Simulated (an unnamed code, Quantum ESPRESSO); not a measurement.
## CsH (Fm-3m): the LO frequency by hand

Wanted: the LO mode of CsH (Fm-3m) from the TO mode and the field response.

Method: DFT LDA, scalar-relativistic, plane waves, PseudoDojo norm-conserving pseudopotentials, in Quantum ESPRESSO 7.5.

The database entry behind the starting cell differs from later determinations by our own check (0.1 to 0.3 % short, probably kX units), so it need not match the best structure at ambient conditions.

### Step 1. The relaxed structure

It takes space group Fm-3m (No. 225, cubic). The conventional cell has a = 6.094 Å, b = 6.094 Å, c = 6.094 Å, α = 90.00°, β = 90.00°, γ = 90.00°. Nearest to Cs lie 6 H at 3.05 Å. H has 6 Cs at 3.05 Å nearest. Farther neighbours are not listed.

Structure file:

```cif
data_structure
_symmetry_space_group_name_H-M 'P 1'
_symmetry_Int_Tables_number 1
_cell_length_a 4.3093
_cell_length_b 4.3093
_cell_length_c 4.3093
_cell_angle_alpha 60.000
_cell_angle_beta 60.000
_cell_angle_gamma 60.000
_cell_volume 56.59
loop_
_atom_site_label
_atom_site_type_symbol
_atom_site_fract_x
_atom_site_fract_y
_atom_site_fract_z
_atom_site_occupancy
Cs1 Cs 0.00000 0.00000 0.00000 1
H2 H 0.50000 0.50000 0.50000 1
```

This is the cell after its relaxation at this level of theory, not the database cell from which that began.

### Step 2. What the response run gave

A linear-response run on the relaxed cell, with the response to an electric field; only its zone-centre results are used. Cutoff 74 Ry, k mesh 6×6×6.

Output:

```text
[banners, grids, parts of the stress and lines that vanish by symmetry left out]
Program PHONON v.7.5
     Reading xml data from directory:

[...]
Exchange-correlation= PW
                           (   1   4   0   0   0   0   0)
[...]
(   3 q-points):
[...]
kinetic-energy cut-off    =      74.0000  Ry
     charge density cut-off    =     296.0000  Ry
     convergence threshold     =      1.0E-18
[...]
Exchange-correlation= PW
                           (   1   4   0   0   0   0   0)
[...]
q = (   0.0000000   0.0000000   0.0000000 )
     49 Sym.Ops. (with q -> -q+G )
     G cutoff =  994.4307  (  32743 G-vectors)     FFT grid: ( 45, 45, 45)
     number of k points=    16
[...]
Mode symmetry, O_h (m-3m)  point group:
[...]
Dielectric constant
[...]
End of electric fields calculation
          Dielectric constant in cartesian axis
          (       3.644742264       0.000000000       0.000000000 )
          (       0.000000000       3.644742264      -0.000000000 )
          (       0.000000000      -0.000000000       3.644742264 )
          Effective charges (d Force / dE) in cartesian axis without acoustic sum rule applied (asr)
           atom    1  Cs    Mean Z*:        1.15462
      Ex  (        1.15462        0.00000        0.00000 )
      Ey  (        0.00000        1.15462       -0.00000 )
      Ez  (        0.00000       -0.00000        1.15462 )
           atom    2  H     Mean Z*:       -1.15900
      Ex  (       -1.15900        0.00000       -0.00000 )
      Ey  (        0.00000       -1.15900       -0.00000 )
      Ez  (        0.00000       -0.00000       -1.15900 )
          Effective charges Sum: Mean:       -0.00437
[...]
Effective charges (d Force / dE) in cartesian axis with asr applied:
           atom    1  Cs    Mean Z*:        1.15681
[...]
atom    2  H     Mean Z*:       -1.15681
[...]
Representation #   1 modes #   1   2   3
[...]
End of self-consistent calculation
     Convergence has been achieved
     Representation #   2 modes #   4   5   6
[...]
End of self-consistent calculation
     Convergence has been achieved
[...]
Dielectric constant in cartesian axis
          (       3.644742264       0.000000000       0.000000000 )
          (       0.000000000       3.644742264      -0.000000000 )
          (       0.000000000      -0.000000000       3.644742264 )
          Effective charges (d Force / dE) in cartesian axis without acoustic sum rule applied (asr)
           atom    1  Cs    Mean Z*:        1.15462
[...]
q = (    0.000000000   0.000000000   0.000000000 )
[...]
freq (    1) =       0.026553 [THz] =       0.885715 [cm-1]
     freq (    2) =       0.026553 [THz] =       0.885715 [cm-1]
     freq (    3) =       0.026553 [THz] =       0.885715 [cm-1]
     freq (    4) =      13.556892 [THz] =     452.209251 [cm-1]
     freq (    5) =      13.556892 [THz] =     452.209251 [cm-1]
     freq (    6) =      13.556892 [THz] =     452.209251 [cm-1]
[...]
Mode symmetry, O_h (m-3m)  point group:
     freq (   1-   3) =          0.9  [cm-1]   --> T_1u G_15  G_4- I
     freq (   4-   6) =        452.2  [cm-1]   --> T_1u G_15  G_4- I
[...]
Mode symmetry, D_3d (-3m)  point group:
[...]
Representation #   1 mode #   1
[...]
End of self-consistent calculation
     Convergence has been achieved
     Representation #   2 modes #   2   3
[...]
End of self-consistent calculation
     Convergence has been achieved
     Representation #   3 mode #   4
[...]
Convergence has been achieved
     Representation #   4 modes #   5   6
[...]
Convergence has been achieved
[...]
q = (    0.500000000  -0.500000000   0.500000000 )
[...]
freq (    1) =       1.253410 [THz] =      41.809264 [cm-1]
     freq (    2) =       1.253410 [THz] =      41.809264 [cm-1]
     freq (    3) =       1.920988 [THz] =      64.077255 [cm-1]
     freq (    4) =      17.007829 [THz] =     567.320100 [cm-1]
     freq (    5) =      17.007829 [THz] =     567.320100 [cm-1]
     freq (    6) =      22.175962 [THz] =     739.710463 [cm-1]
[...]
Mode symmetry, D_3d (-3m)  point group:
     freq (   1-   2) =         41.8  [cm-1]   --> E_u  L_3'
     freq (   3-   3) =         64.1  [cm-1]   --> A_2u L_2'
     freq (   4-   5) =        567.3  [cm-1]   --> E_g  L_3
     freq (   6-   6) =        739.7  [cm-1]   --> A_1g L_1
[...]
Mode symmetry, D_4h(4/mmm) point group:
[...]
Representation #   1 mode #   1
[...]
Convergence has been achieved
     Representation #   2 mode #   2
[...]
Convergence has been achieved
     Representation #   3 modes #   3   4
[...]
End of self-consistent calculation
     Convergence has been achieved
     Representation #   4 modes #   5   6
[...]
End of self-consistent calculation
     Convergence has been achieved
[...]
q = (    0.000000000  -1.000000000   0.000000000 )
[...]
freq (    1) =       0.821379 [THz] =      27.398265 [cm-1]
     freq (    2) =       0.821379 [THz] =      27.398265 [cm-1]
     freq (    3) =       1.716097 [THz] =      57.242840 [cm-1]
     freq (    4) =      14.140787 [THz] =     471.685893 [cm-1]
     freq (    5) =      14.140787 [THz] =     471.685893 [cm-1]
     freq (    6) =      15.557643 [THz] =     518.947110 [cm-1]
[...]
Mode symmetry, D_4h(4/mmm) point group:
     freq (   1-   2) =         27.4  [cm-1]   --> E_u  X_5' M_5'
     freq (   3-   3) =         57.2  [cm-1]   --> A_2u X_4' M_4'
     freq (   4-   5) =        471.7  [cm-1]   --> E_u  X_5' M_5'
     freq (   6-   6) =        518.9  [cm-1]   --> A_2u X_4' M_4'

   JOB DONE.
```

```tsv
quantity	value
cell volume Ω (Å³)	56.586
mass of Cs (u)	132.905
mass of H (u)	1.008
Born charge of Cs, raw (e)	1.155
Born charge of H, raw (e)	-1.159
ε∞	3.645
ω(TO) after the sum rule (cm⁻¹)	452.2
```

### Step 3. The calculation

The charges must sum to zero over the cell; taking off their mean, -0.002 e, leaves Z* = 1.157 e on Cs. In the polar mode Cs moves against H, so the reduced mass is μ = 132.91 × 1.01 / 133.91 = 1.000 u.

A longitudinal wave builds up a field that adds to the restoring force: ω(LO)² = ω(TO)² + 4π Z*² / (μ Ω ε∞), in Hartree atomic units. With μ = 1824 electron masses and Ω = 381.86 bohr³ the second term is 6.6255e-06 Ha², or 319147 cm⁻² (1 Ha = 219474.6 cm⁻¹).

So ω(LO) = √(204485 + 319147) = 723.6 cm⁻¹, and by the Lyddane-Sachs-Teller relation ε₀ = ε∞ (ω(LO)/ω(TO))² = 9.33.

### Step 4. Check against the program

The analysis program adds the same non-analytic term to the full matrix, here for q along (1 0 0).

Output:

```text
[banner, memory and clock lines left out]
Program DYNMAT v.7.5

     Reading Dynamical Matrix from file x.dyn1
     ...Force constants read
     ...epsilon and Z* read

     Polarizability (A^3 units)
     multiply by 0.531468 for Clausius-Mossotti correction
        11.909149    0.000000    0.000000
         0.000000   11.909149   -0.000000
         0.000000   -0.000000   11.909149

     IR activities are in (D/A)^2/amu units

# mode   [cm-1]    [THz]      IR
    1     -0.00   -0.0000    0.0000
    2     -0.00   -0.0000    0.0000
    3     -0.00   -0.0000    0.0000
    4    452.20   13.5565   30.8613
    5    452.20   13.5565   30.8613
    6    723.62   21.6937   30.8613
```

ε₀ comes from the program's run without a direction of q.

```tsv
quantity	by hand	program
ω(LO) (cm⁻¹)	723.6	723.6
ε₀	9.33	9.33
```

### Step 5. Outcome

```yaml
to_mode: 452.2 cm⁻¹
lo_mode: 723.6 cm⁻¹
static_dielectric_constant: 9.333
```

The LO mode of CsH (Fm-3m) lies at 724 cm⁻¹, 271 cm⁻¹ above the TO mode; the formula meets the program within 0.1 cm⁻¹, as it must for a cubic crystal with one polar mode. ω(LO)² − ω(TO)² goes with Z*²/ε∞: an error of 5 % in ε∞ would move the LO mode by 10.6 cm⁻¹, and semilocal functionals tend to overestimate ε∞. These are harmonic values at zero temperature, at the volume of this functional, for the structure held cubic; stability elsewhere in the zone is no part of this calculation.

Measured cost of this study's runs, whether or not they are used above (LDA, CsH, 2 atoms, k-mesh 6×6×6, cutoff 74 Ry), on shared hosts:

| program | run | q-mesh | hardware | runs | wall time |
| --- | --- | --- | --- | --- | --- |
| Quantum ESPRESSO's pw.x | SCF | – | 2 MPI ranks of Intel Xeon 6975P-C (Granite Rapids) | 1 | 3.7 s |
| Quantum ESPRESSO's ph.x | phonons by linear response | 2×2×2 | 2 MPI ranks of Intel Xeon 6975P-C (Granite Rapids) | 1 | 2.4 min |
| Quantum ESPRESSO's dynmat.x | zone-centre modes, IR and Raman | – | 1 thread of Intel Xeon 6975P-C (Granite Rapids) | 2 | 0.61 to 0.62 s each |

Each time is that of one step. Some steps read the files of earlier runs, which need not all be listed here.

[Host names and launcher messages were left out of these logs when they were recorded.]

[Logs are printed without paths, hosts, clocks, repeated set-up lines and the standing remarks that a program may print on its own settings, such as how far it seeks lower states.]

[Hosts, paths, dates, database ids (printed as entryN), source tags and the programs' standing remarks are cut or masked in the printed files.]
